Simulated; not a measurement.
Entries from a set of simulations; values are calculated unless marked as measured.

ZnCo3C (Pm-3m): phonons and vibrational spectra. The structure is cubic, space group Pm-3m (No. 221). Conventional cell: a = 3.684 Å, b = 3.684 Å, c = 3.684 Å, α = 90.00°, β = 90.00°, γ = 90.00°. Nearest to Zn lie 12 Co at 2.60 Å. Nearest to Co lie 2 C at 1.84 Å and 8 Co at 2.60 Å and 4 Zn at 2.60 Å. C has 6 Co at 1.84 Å nearest. Farther neighbours are not listed. The calculation used DFT PBEsol, scalar-relativistic, plane waves, PAW; PAW set soft_1, with cutoff 420 eV, 12×12×12 k-mesh, 2×2×2 q-mesh, Gaussian occupations, smearing width 0.15 eV, collinear spin, PAW set soft 1, starting moments 0 0.37 0.37 0.37 0 μB in one of its runs. The space group (within 0.01 Å) is Pm-3m. The volume per atom is 10.00 Å³, the electronic character is no gap on this mesh and the highest optical mode at the zone centre (no LO-TO term) is 651 cm⁻¹. The lowest optical zone-centre mode is 166 cm⁻¹ and the lowest mode on the q mesh (acoustic modes at Γ apart) is 93.1 cm⁻¹. The highest frequency on the path or at a solved wavevector is 795 cm⁻¹ and the zero-point energy per atom is 55.2 meV. The heat capacity at 300 K is 20.5 J/(mol atoms K). The vibrational entropy at 300 K is 24.4 J/(mol atoms K) and the Debye temperature (second moment) is 687 K. The imaginary modes on the 2×2×2 q mesh are none and the net magnetic moment of the cell as run is 0.977 μB. It took 2 runs, 23 min in all on 4 threads of Arm Neoverse V1, shared host (the runs of this entry). The structure is a minimum as far as tested: no mode is imaginary at the 4 irreducible wavevectors of the 2×2×2 mesh, and the softest away from the acoustic zeros lies at 93 cm⁻¹. The optical modes at Γ span 166 to 651 cm⁻¹. The run is spin-polarised, with a total moment of 0.98 μB a cell (absolute 1.20). The ferromagnetic order comes from parallel starting moments and need not be the ground state. With no gap, or one that is small against the smearing, the frequencies hang on the k mesh and the smearing, most of all near Kohn anomalies. The PAW files were made for PBE and serve the other functionals too. The q mesh stands for a supercell only 7.4 Å across, so branches between the solved wavevectors are rough. These are harmonic frequencies at zero temperature: anharmonic shifts, linewidths and thermal expansion are left out.

[Hosts, paths, dates, database ids (printed as entryN), source tags and the programs' standing remarks are cut or masked in the printed files.]
